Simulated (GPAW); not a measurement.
## PbSe (Clausthalite): one start, several treatments of the self-energy

How much does the gap of PbSe (Clausthalite) depend on the approximation to the self-energy?

Method: PBE and many-body steps on it, plane waves, in GPAW 26.7.0.

## (1) Starting point

The structure is cubic, space group Fm-3m (No. 225). Conventional cell: a = 6.121 Å, b = 6.121 Å, c = 6.121 Å, α = 90.00°, β = 90.00°, γ = 90.00°. Pb has 6 Se at 3.06 Å nearest. Nearest to Se lie 6 Pb at 3.06 Å. Farther neighbours and most contacts between anions are not listed.

Coordinates:

```cif
data_structure
_symmetry_space_group_name_H-M 'Fm-3m'
_symmetry_Int_Tables_number 225
_cell_length_a 6.1213
_cell_length_b 6.1213
_cell_length_c 6.1213
_cell_angle_alpha 90.000
_cell_angle_beta 90.000
_cell_angle_gamma 90.000
_cell_volume 229.37
loop_
_atom_site_label
_atom_site_type_symbol
_atom_site_symmetry_multiplicity
_atom_site_Wyckoff_symbol
_atom_site_fract_x
_atom_site_fract_y
_atom_site_fract_z
_atom_site_occupancy
Pb1 Pb 4 a 0.00000 0.00000 0.00000 1
Se1 Se 4 b 0.50000 0.00000 0.00000 1
```

The cell and positions come from the Crystallography Open Database and are kept as given unless a step says otherwise. Spin-orbit coupling is left out unless a step names it.

## (2) Empty states on the mesh, 4×4×4 mesh, 249 bands

This step: GPAW 26.7.0; DFT, PBE, plane waves, PAW.

The sums over transitions need many empty states on a uniform mesh; this step solves for them.

run.py

```python
import json
import numpy as np
from gpaw.mpi import world
from gpaw import GPAW

calc = GPAW('gs.gpw').fixed_density(kpts={'size': (4, 4, 4), 'gamma': True},
    parallel={'domain': 1, 'band': 1},
    txt='nscf.txt')
calc.diagonalize_full_hamiltonian(nbands=249)
calc.write('full.gpw', mode='all')
res = {}
kpts = calc.get_ibz_k_points()
res['kpts'] = kpts
res['eigenvalues'] = [calc.get_eigenvalues(kpt=k) for k in range(len(kpts))]
res['n_electrons'] = calc.get_number_of_electrons()

if world.rank == 0:
    with open('result.json', 'w') as f:
        json.dump(res, f, default=lambda x: x.tolist())
```

On the command line:

```console
$ mpirun -n 4 gpaw python run.py
```

Numbers of over 12 decimals in the logs are rounded to 6 here.

Output:

```text
Diagonalizing LCAO Hamiltonian
Converting LCAO to pw mode
convergence criteria:
- Maximum integral of absolute [eigenst]ate change: 4e-08 eV^2 / valence electron
maximum number of iterations: 100

SCF iterations
|iter     |     time |      energy | eigst |  dens |
|iter:   1|  |             | +1.50 |       |
|iter:   2|  |             | +0.72 |       |
|iter:   3|  |             | -0.94 |       |
[...]
|iter:   7|  |             | -5.56 |       |
|iter:   8|  |             | -6.65 |       |
|iter:   9|  |             | -7.45c|       |
SCF steps: 9
  __  _  _
 | _ |_)|_||  |
 |__||  | ||/\| - 26.7.0

Input parameters:
  mode=PW(ecut=450.000000),
  convergence={'density': 1e-06, 'bands': -3},
  gpts=array([24, 24, 24]),
  kpts=MonkhorstPack(size=(4, 4, 4), gamma=True),
  maxiter=100,
  nbands=17,
  occupations=Occupations(name='fermi-dirac', width=0.001, fixmagmom=False),
  parallel={'domain': 1, 'band': 1},
  xc=XC(name='PBE')
Matrix size: 1243x1243
# Writing to full.gpw (mode='all')
  [... matrices ...]

timing:  # [seconds]
  Total: 4.171  # ━━━━━━━━━━━━━━━━━━━━━━━━━━━━━━━━━━━━━━━━━━━━━━━━━━━━━━━━━━━
```

The job ended after 7.3 s (4 MPI ranks of Arm Neoverse V2, shared host; peak memory 1.1 GiB).

Numbers from this step:

- gap: 0.2446 eV
- k of the valence top: 0.5, 0.5, 0.5
- k of the conduction bottom: 0.5, 0.5, 0.5
- least direct gap: 0.2446 eV
- k points computed: 8
- lowest point of the top converged band, above the valence top: 134.6939 eV

On this mesh the gap is 0.245 eV.

## (3) G0W0, Godby-Needs plasmon pole

G0W0 replaces the xc potential by the self-energy, built once from these orbitals. Only a window of levels is corrected, while the sums run over the empty bands that the input names.

This step: G0W0 with a vertex from the rALDA kernel on PBE, plane waves, PAW.

run.py

```python
import json
import numpy as np
from gpaw.mpi import world
from gpaw.response.g0w0 import G0W0

gw = G0W0('full.gpw',
    filename='gw',
    kpts=[0, 7],
    bands=(8, 12),
    ecut=150,
    nbands=239,
    integrate_gamma='WS',
    ppa=True,
    xc='rALDA',
    fxc_mode=None,
    fxc_modes=['GWP', 'GWS', 'GWG'],
    do_GW_too=True)
gw.calculate()
res = {mode: {k: v for k, v in r.items() if k != 'sigma_eskwn'}
       for mode, r in gw.all_results.items()}

if world.rank == 0:
    with open('result.json', 'w') as f:
        json.dump(res, f, default=lambda x: x.tolist())
```

On the command line:

```console
$ mpirun -n 4 gpaw python run.py
```

Output:

```text
Using integrator: PointIntegrator
FrequencyGridDescriptor(from 0.000+0.000j to 0.000+27.211j eV, 2 points)
Nonperiodic BCs:  [False False False]
Using integrator: PointIntegrator
FrequencyGridDescriptor(from 0.000+0.000j to 0.000+27.211j eV, 2 points)
Nonperiodic BCs:  [False False False]
  ___  _ _ _
 |   || | | |
 | | || | | |
 |__ ||_____|
 |___|

BZ k-points: Symmetries present (total): 48

  [... matrices ...]
64 k-points: 4 x 4 x 4 Monkhorst-Pack grid + [1/8,1/8,1/8]
8 k-points in the irreducible part of the Brillouin zone
       k-points in crystal coordinates                weights
   0:     0.00000000    0.00000000    0.00000000          1/64
   1:     0.25000000    0.25000000    0.00000000          6/64
   2:     0.25000000    0.25000000    0.25000000          8/64
   3:     0.50000000    0.25000000   -0.25000000          6/64
   4:     0.50000000    0.25000000    0.25000000         12/64
   5:     0.50000000    0.50000000    0.00000000          3/64
   6:     0.50000000    0.50000000    0.25000000         24/64
   7:     0.50000000    0.50000000    0.50000000          4/64

Distributing spins, k-points and bands (1 x 2 x 4) over 4 processes
Number of blocks: 1

Quasi particle states:
k-points (IBZ indices): [0, 7]
Band range: (8, 12)
  [... matrices ...]
Computational parameters:
Plane wave cut-off: 150 eV
Number of bands: 239
Coulomb cutoff: None
Broadening: 0.1 eV

fxc modes: GW, GWG, GWP, GWS
Kernel: rALDA
Using Godby-Needs plasmon-pole approximation:
  Fitting energy: i*E0, E0 = 1.000 Hartree
Summing all q:

Calculating screened Coulomb potential
No Coulomb truncation
FrequencyGridDescriptor(from 0.000+0.000j to 0.000+27.211j eV, 2 points)
Removing empty qpoint cache files...

Calculating chi0 body with:
    Ground state adapter containing:
    Number of spins: 1
    Number of kpoints: 64
    Number of irreducible kpoints: 8
    Number of completely occupied states: 10
    Number of partially occupied states: 10
    Occupied states memory: 2.109375 M / cpu

    Linear response parametrization:
    q_c: [0.0, 0.0, 0.0]
    Number of frequency points: 2
    Planewave cutoff: 150.0
    Number of bands: 239
    Number of planewaves: 259
    Broadening (eta): 1e-06
    comm.size: 4
    kncomm.size: 4
    blockcomm.size: 1

    Memory estimate of potentially large arrays:
        chi0_wGG: 2.047150 M / cpu
Integrating chi0 body.

Symmetries of q_c:
    Direct symmetries (Uq -> q): 48
    Indirect symmetries (TUq -> q): 0
In total 48 allowed symmetries.

  [... matrices ...]
8 groups of equivalent kpoints. 87.5% reduction.

Integral kind: response function
Integrating chi0 head and wings.

Symmetries of q_c:
    Direct symmetries (Uq -> q): 48
    Indirect symmetries (TUq -> q): 0
In total 48 allowed symmetries.

  [... matrices ...]
8 groups of equivalent kpoints. 87.5% reduction.

Integral kind: response function wings
Calculating rALDA kernel at 150.0 eV cutoff
q point 0 complete
q point 1 complete
q point 2 complete
q point 3 complete
q point 4 complete
q point 5 complete
q point 6 complete
q point 7 complete

Calculating chi0 body with:
    Ground state adapter containing:
    Number of spins: 1
    Number of kpoints: 64
[... the further q-points ...]

Results:
f:      Occupation numbers
eps:     KS-eigenvalues [eV]
vxc:     KS vxc [eV]
exx:     Exact exchange [eV]
sigma:   Self-energies [eV]
dsigma:  Self-energy derivatives
Z:       Renormalization factors
qp:      QP-energies [eV]

k-point 0 (0): (0.000, 0.000, 0.000)                GWP
band       f     eps     vxc     exx   sigma  dsigma       Z      qp
                                                                  GWP
   8   1.000   4.214 -14.165 -16.750   1.911  -0.318   0.759   3.703
   9   1.000   4.214 -14.165 -16.750   1.911  -0.318   0.759   3.703
  10   0.000  10.793 -13.474  -8.567  -4.990  -0.297   0.771  10.728
  11   0.000  10.793 -13.474  -8.567  -4.990  -0.297   0.771  10.728
                                                                  GWS
   8   1.000   4.214 -14.165 -16.750   2.400  -0.280   0.781   4.069
   9   1.000   4.214 -14.165 -16.750   2.400  -0.280   0.781   4.069
[...]
GWG
[...]
GW
[...]
k-point 1 (7): (0.500, 0.500, 0.500)                GWP
band       f     eps     vxc     exx   sigma  dsigma       Z      qp
                                                                  GWP
[...]
GWS
[...]
GWG
[...]
GW
[...]
9   1.000   6.140 -15.903 -16.812   0.557  -0.271   0.787   5.863
  10   0.000   6.385 -11.271  -8.143  -3.351  -0.247   0.802   6.206
  11   0.000   7.779 -11.907  -8.446  -3.598  -0.249   0.800   7.669
```

It took 6.9 min on 4 MPI ranks; peak memory 5.2 GiB; 28 min of CPU time.

Numbers from this step:

| Item | Value |
| --- | --- |
| gap with the vertex in the polarisability | 0.3044 eV |
| gap with the vertex in the self-energy | 0.4419 eV |
| gap with the vertex in both | 0.4130 eV |
| G0W0 gap on the points computed | 0.3433 eV |
| least direct G0W0 gap on the computed points | 0.3433 eV |
| Z at the valence top | 0.7866 |
| Z at the conduction bottom | 0.8021 |
| starting gap on the mesh | 0.2446 eV |
| k of the valence top | 0.5, 0.5, 0.5 |
| k of the conduction bottom | 0.5, 0.5, 0.5 |

The gap on the mesh goes from 0.24 eV to 0.34 eV, a correction of +0.10 eV.

## (4) G0W0 with rALDA vertex

Edit run.py of step 3 so:

```diff
@@ -9,4 +9,4 @@
     bands=(8, 12),
-    ecut=150,
-    nbands=239,
+    ecut=90,
+    nbands=111,
     integrate_gamma='WS',
@@ -14,5 +14,3 @@
     xc='rALDA',
-    fxc_mode=None,
-    fxc_modes=['GWP', 'GWS', 'GWG'],
-    do_GW_too=True)
+    fxc_mode='GWG')
 gw.calculate()
```

On the command line:

```console
$ mpirun -n 4 gpaw python run.py
```

Output:

```text
Using integrator: PointIntegrator
FrequencyGridDescriptor(from 0.000+0.000j to 0.000+27.211j eV, 2 points)
Nonperiodic BCs:  [False False False]
Using integrator: PointIntegrator
FrequencyGridDescriptor(from 0.000+0.000j to 0.000+27.211j eV, 2 points)
Nonperiodic BCs:  [False False False]
  ___  _ _ _
 |   || | | |
 | | || | | |
 |__ ||_____|
 |___|

BZ k-points: Symmetries present (total): 48

  [... matrices ...]
64 k-points: 4 x 4 x 4 Monkhorst-Pack grid + [1/8,1/8,1/8]
8 k-points in the irreducible part of the Brillouin zone
       k-points in crystal coordinates                weights
   0:     0.00000000    0.00000000    0.00000000          1/64
   1:     0.25000000    0.25000000    0.00000000          6/64
   2:     0.25000000    0.25000000    0.25000000          8/64
[...]
6:     0.50000000    0.50000000    0.25000000         24/64
   7:     0.50000000    0.50000000    0.50000000          4/64

Distributing spins, k-points and bands (1 x 2 x 4) over 4 processes
Number of blocks: 1

Quasi particle states:
k-points (IBZ indices): [0, 7]
Band range: (8, 12)
  [... matrices ...]
Computational parameters:
Plane wave cut-off: 90 eV
Number of bands: 111
Coulomb cutoff: None
Broadening: 0.1 eV

fxc modes: GWG
Kernel: rALDA
Using Godby-Needs plasmon-pole approximation:
  Fitting energy: i*E0, E0 = 1.000 Hartree
Summing all q:

Calculating screened Coulomb potential
No Coulomb truncation
FrequencyGridDescriptor(from 0.000+0.000j to 0.000+27.211j eV, 2 points)
Removing empty qpoint cache files...

Calculating chi0 body with:
    Ground state adapter containing:
    Number of spins: 1
    Number of kpoints: 64
    Number of irreducible kpoints: 8
    Number of completely occupied states: 10
    Number of partially occupied states: 10
[...]
q_c: [0.0, 0.0, 0.0]
    Number of frequency points: 2
    Planewave cutoff: 90.0
    Number of bands: 111
    Number of planewaves: 113
    Broadening (eta): 1e-06
    comm.size: 4
    kncomm.size: 4
    blockcomm.size: 1

    Memory estimate of potentially large arrays:
        chi0_wGG: 0.389679 M / cpu
Integrating chi0 body.

Symmetries of q_c:
    Direct symmetries (Uq -> q): 48
    Indirect symmetries (TUq -> q): 0
In total 48 allowed symmetries.

  [... matrices ...]
8 groups of equivalent kpoints. 87.5% reduction.

Integral kind: response function
Integrating chi0 head and wings.

Symmetries of q_c:
    Direct symmetries (Uq -> q): 48
    Indirect symmetries (TUq -> q): 0
In total 48 allowed symmetries.

  [... matrices ...]
8 groups of equivalent kpoints. 87.5% reduction.

Integral kind: response function wings
Calculating rALDA kernel at 90.0 eV cutoff
q point 0 complete
q point 1 complete
q point 2 complete
[...]
q point 6 complete
q point 7 complete

Calculating chi0 body with:
    Ground state adapter containing:
    Number of spins: 1
    Number of kpoints: 64
[... the further q-points ...]

Results:
f:      Occupation numbers
eps:     KS-eigenvalues [eV]
vxc:     KS vxc [eV]
exx:     Exact exchange [eV]
sigma:   Self-energies [eV]
dsigma:  Self-energy derivatives
Z:       Renormalization factors
qp:      QP-energies [eV]

k-point 0 (0): (0.000, 0.000, 0.000)                GWG
band       f     eps     vxc     exx   sigma  dsigma       Z      qp
                                                                  GWG
   8   1.000   4.214 -14.165 -16.750   2.506  -0.293   0.774   4.153
   9   1.000   4.214 -14.165 -16.750   2.507  -0.293   0.774   4.153
  10   0.000  10.793 -13.474  -8.567  -4.174  -0.289   0.776  11.361
[...]
k-point 1 (7): (0.500, 0.500, 0.500)                GWG
band       f     eps     vxc     exx   sigma  dsigma       Z      qp
                                                                  GWG
[...]
10   0.000   6.385 -11.271  -8.143  -2.778  -0.229   0.814   6.670
  11   0.000   7.779 -11.907  -8.446  -3.000  -0.234   0.810   8.153
```

Run time: 71 s. Hardware: 4 MPI ranks; peak memory 2.9 GiB; 4.7 min of CPU time.

Numbers from this step:

* quasiparticle gap on the points computed: 0.3389 eV
* least direct quasiparticle gap on the computed points: 0.3389 eV
* Z at the valence top: 0.7950
* Z at the conduction bottom: 0.8135
* starting gap on the mesh: 0.2446 eV
* k of the valence top: 0.5, 0.5, 0.5
* k of the conduction bottom: 0.5, 0.5, 0.5

Against G0W0 in GPAW (4×4×4 mesh, 239 bands, screening to 150 eV, Godby-Needs plasmon pole), the gap moves by −0.004 eV.

## (5) Side by side

Times are wall times on 4 MPI ranks of Arm Neoverse V2, shared host, good to a factor of about two.

| run | mesh | bands | screening cutoff (eV) | DFT gap (eV) | gap on the mesh (eV) | direct (eV) | time |
| --- | --- | --- | --- | --- | --- | --- | --- |
| G0W0, Godby-Needs plasmon pole | 4×4×4 | 239 | 150 | 0.245 | 0.343 | 0.343 | 6.9 min |
| G0W0 with rALDA vertex | 4×4×4 | 111 | 90 | 0.245 | 0.339 | 0.339 | 71 s |

## (6) Summary of results

| Item | Value |
| --- | --- |
| G0W0, Godby-Needs plasmon pole | 0.343 eV |
| G0W0 with rALDA vertex | 0.339 eV |
| known limits | not at the basis limit; model gap, bands may invert with spin-orbit coupling; no spin-orbit coupling; coarse k mesh |

G0W0 with rALDA vertex: −0.004 eV against G0W0, Godby-Needs plasmon pole, at other bands or cutoff, so not like for like. With the rALDA kernel as a vertex the gap is 0.30 eV (in the polarisability), 0.44 eV (in the self-energy) and 0.41 eV (in both), against 0.34 eV without. Bands and cutoff are finite, so the gap is not at the basis limit. The miss can reach some tenths of an eV and take either sign; the mesh is an error of its own. These stock PAW sets were not made for GW; the filled d or f shell of Se lies in the frozen core, which bears on start and correction. In the G0W0 runs levels were corrected at 2 k points alone, so a gap called «on the mesh» is the least over those, and an edge elsewhere would be missed. The 4×4×4 mesh is coarse for this cell, which bears on the long-range parts of exchange and screening. Where an edge is built on 6p states of lead, bismuth or thallium, scalar-relativistic gaps usually stand too wide, by a few tenths to over one eV. With atoms this heavy and so narrow a gap, spin-orbit coupling can invert the bands. These scalar-relativistic gaps are then model values, not to be set against experiment, and a spin-orbit change taken from DFT can't simply be added.

[Paths, hosts, dates, memory and timing lines, banners, echoed tables and standing remarks are left out of the program output.]

[Logs are printed without paths, hosts, clocks, repeated set-up lines and the standing remarks that a program may print on its own settings, such as how far it seeks lower states.]

[Runs of the session that timed out or met a known fault of the program may be left out.]

[Hosts, paths, dates, database ids (printed as entryN), source tags and the programs' standing remarks are cut or masked in the printed files.]
